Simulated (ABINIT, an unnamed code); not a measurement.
# Lattice dynamics of H (I4/mmm) in two programs, part 2 of 2

Wanted: phonon bands, density of states and zone-centre response of H (I4/mmm).

ABINIT 10.8.3; DFT LDA, scalar-relativistic, plane waves, PseudoDojo norm-conserving pseudopotentials.

So far, highest frequency (cm⁻¹): step 8 (interpolated phonon bands) 4133. The relaxed cell has a = 2.820, c = 3.855 Å (conventional setting).

## 9. Density of states

Sums over the zone need many more wavevectors than were solved, so the interpolation is sampled on a dense mesh.

Contents of anaddb.abi:

```
ddb_filepath "all_DDB"
output_file "anaddb.abo"
outdata_prefix "anaddb"
ifcflag 1
ngqpt 4 4 4
nqshft 1
q1shft 0.0 0.0 0.0
asr 1
chneut 1
dipdip 1
dipquad 0
quadquad 0
prtdos 2
ng2qpt 20 20 23
dosdeltae 4.5563e-06
ntemper 11
temperinc 100.0
tempermin 0.0
```

On the command line:

```bash
$ OMP_NUM_THREADS=1 anaddb anaddb.abi > anaddb.log
```

Numbers from this step:

| Item | Value |
| --- | --- |
| share of modes beyond 3i cm⁻¹ on the dense interpolated mesh | 0.0867 |

The phonon density of states has structure finer than the step of the table below, so its rows give means over 100 cm⁻¹, whole bins alone (the curve runs from -235 to 4144 cm⁻¹). Peaks (cm⁻¹: height): 258.3: 0.0286, 316.3: 0.0227, 4086.3: 0.0184.

Tetrahedra. Phonon density of states against wavenumber; means over each step:

```csv
wavenumber (cm⁻¹),phonon density of states (1/cm⁻¹/cell)
-100,0.00265
0,0.00150
100,0.00610
200,0.0200
300,0.0178
400,9.4e-5
500,0
```

## 10. Modes with the sum rule

anaddb reads the merged derivatives and imposes the acoustic sum rule.

Contents of anaddb.abi:

```
ddb_filepath "gamma_DDB"
output_file "anaddb.abo"
outdata_prefix "anaddb"
asr 1
chneut 1
enunit 2
eivec 1
nph1l 1
qph1l 0.0 0.0 0.0 1.0
dieflag 1
nph2l 3
qph2l 
    1.0 0.0 0.0 0.0
    0.0 0.0 1.0 0.0
    1.0 1.0 1.0 0.0
```

Contents of mrgddb.in:

```
gamma_DDB
merged
2
dfpt_gammao_DS2_DDB
gso_DDB
```

On the command line:

```bash
$ mrgddb < mrgddb.in > mrgddb.log
$ OMP_NUM_THREADS=1 anaddb anaddb.abi > anaddb.log
```

No LO-TO term; unit eigenvectors of the mass-weighted matrix, from anaddb's displacements. Modes at Γ:

| mode | frequency (cm⁻¹) |
| --- | --- |
| 1 | 0.0 |
| 2 | 0.0 |
| 3 | 0.0 |
| 4 | 217.0 |
| 5 | 217.0 |
| 6 | 4075.4 |

Displacements in mode 5 (217.0 cm⁻¹), the largest set to 1:
```
H1   1.00  0.00  0.00
H2  -1.00  0.00  0.00
```

Displacements in mode 6 (4075.4 cm⁻¹), the largest set to 1:
```
H1   0.00  0.00  1.00
H2   0.00  0.00 -1.00
```

## 11. A second program

A second program on the same cell, potentials, cutoff and meshes tests the implementation of the phonon response, not its convergence. Its field response is summed in its own way.

This step: DFT LDA, scalar-relativistic, plane waves, PseudoDojo norm-conserving pseudopotentials (unnamed code).

Contents of input.yaml:

```yaml
crystal:
  lattice:
    - [-1.409912156, 1.409912156, 1.9276424302]
    - [1.409912156, -1.409912156, 1.9276424302]
    - [1.409912156, 1.409912156, -1.9276424302]
  atoms:
    - { symbol: H, position: [0.9001183123, 0.9001183123, 0.0] }
    - { symbol: H, position: [0.0998816877, 0.0998816877, 0.0] }
kpoints:
  mp_grid: { grid: [8, 8, 8] }
hamiltonian:
  xc: lda
  pseudopotentials: { kind: nc, accuracy: standard }
scf:
  occupations: { method: fixed }
output:
  eigenvalues: true
basis:
  ecutwfc: 843.553
phonons:
  method: dfpt
  dielectric: true
  rigid_motions: translations
  qmesh: [4, 4, 4]
  temperatures: { t_max: 1000, t_step: 50 }
  qpath:
    path:
      - [[0.0, 0.0, 0.0], [0.0, 0.0, 0.5], [0.25, 0.25, 0.25], [0.0, 0.5, 0.0], [0.0, 0.0, 0.0], [0.5, 0.5, -0.5], [0.38374303, 0.61625697, -0.38374303]]
      - [[-0.38374303, 0.38374303, 0.38374303], [0.0, 0.0, 0.0]]
      - [[0.0, 0.0, 0.5], [-0.26748606, 0.26748606, 0.5]]
      - [[0.5, 0.5, -0.26748606], [0.5, 0.5, -0.5]]
    npoints: 10
```

On the command line:

```bash
$ dft run input.yaml --threads 2 --pin off --max-ram 4096MiB --backend cpu --events-out ev --progress --plain --runs-dir out
```

The job ended after 47 s (2 threads; peak memory 0.41 GiB; 49 s of CPU time).

Numbers from this step:

* sum-rule residual before enforcement: 3.55e-5 eV/Å²
* miss of the charge sum rule: 6.43e-6 e
* lowest frequency on the path: -204.8 cm⁻¹
* share of modes beyond 3i cm⁻¹ on the dense interpolated mesh: 0.0885
* lowest optical zone-centre mode: 216.9 cm⁻¹
* lowest mode on the q mesh (acoustic ones at the zone centre apart): -204.8 cm⁻¹

## 12. Side by side: ABINIT PseudoDojo and the unnamed code, PseudoDojo

Worked out from the results:

| Property | Result |
| --- | --- |
| root-mean-square difference | 0.19 cm⁻¹ |
| largest difference | 0.82 cm⁻¹ |
| root-mean-square difference on the path | 0.2 cm⁻¹ |
| largest difference on the path | 1.2 cm⁻¹ |

The 12 of 75 modes that differ most. Frequencies side by side:

```
q (reciprocal lattice)  mode  ABINIT PseudoDojo (cm⁻¹)  unnamed, PseudoDojo (cm⁻¹)
               0.5 0 0     1                     82.46                      82.14
            0.5 0.25 0     1                    -85.41                     -85.74
          -0.25 0.25 0     1                     34.95                      34.13
             0.5 0.5 0     2                     257.1                      256.9
        0.25 0.25 0.25     4                     289.7                      289.5
        0.25 0.25 0.25     5                     289.7                      289.5
       -0.25 0.25 0.25     1                      64.2                      63.78
       -0.25 0.25 0.25     2                     166.7                      166.5
        -0.25 0.5 0.25     1                    -120.7                       -121
        -0.25 0.5 0.25     2                     87.55                      87.19
      -0.25 -0.25 0.25     1                     89.74                      89.45
      -0.25 -0.25 0.25     2                     89.74                      89.45
```

The two runs side by side. Further quantities:

```csv
quantity,ABINIT PseudoDojo,"unnamed code, PseudoDojo"
mean ε∞,2.008,2.008
"largest Born charge in size (e; the first before, the second after the charge sum rule)",0,0
```

The interpolated bands of the two lie on top of each other.

At the solved wavevectors the largest difference (acoustic modes at Γ apart) is 0.02 % of the highest mode, but 2 % of the mode at 35 cm⁻¹ on which it sits.

## 13. What came out

```yaml
space_group_after_relaxation: I4/mmm
volume_per_atom: 7.66 Å³
highest_optical_zone_centre_mode_no_lo_to_term: 4075 cm⁻¹
lowest_optical_zone_centre_mode: 217.0 cm⁻¹
mean_high_frequency_dielectric_constant: 2.01
q_mesh: 4×4×4
lowest_mode_on_the_q_mesh_acoustic_ones_at_the_zone_centre_apart: -204.7 cm⁻¹
imaginary_modes_on_the_q_mesh: yes
largest_difference_from_dft_pseudodojo: 0.82 cm⁻¹
```

H (I4/mmm) is unstable: a mode solved on the 4×4×4 mesh is imaginary, 205i cm⁻¹; its spectrum reaches 4133 cm⁻¹. At the LDA level the optical modes of H (I4/mmm) at the zone centre run from 217 to 4075 cm⁻¹. The most unstable solved mode lies at q = (0.5, 0.5, 0), on the zone boundary, so the distortion that it points to doubles the cell. ABINIT PseudoDojo and the unnamed code, PseudoDojo agree to 0.82 cm⁻¹ (0.02 % of the highest mode compared) on all solved modes but the acoustic ones at Γ. These are harmonic frequencies at zero temperature: anharmonic shifts and linewidths and thermal expansion are left out. The unnamed code warns that the cutoff lies 16 % under the one recommended for these files; agreement at one cutoff is not convergence. The structure comes from a database and need not be the phase that is stable at ambient conditions.

[Host names and launcher messages were left out of these logs when they were recorded.]

[Logs are printed without paths, hosts, clocks, repeated set-up lines and the standing remarks that a program may print on its own settings, such as how far it seeks lower states.]

[Hosts, paths, dates, database ids (printed as entryN), source tags and the programs' standing remarks are cut or masked in the printed files.]
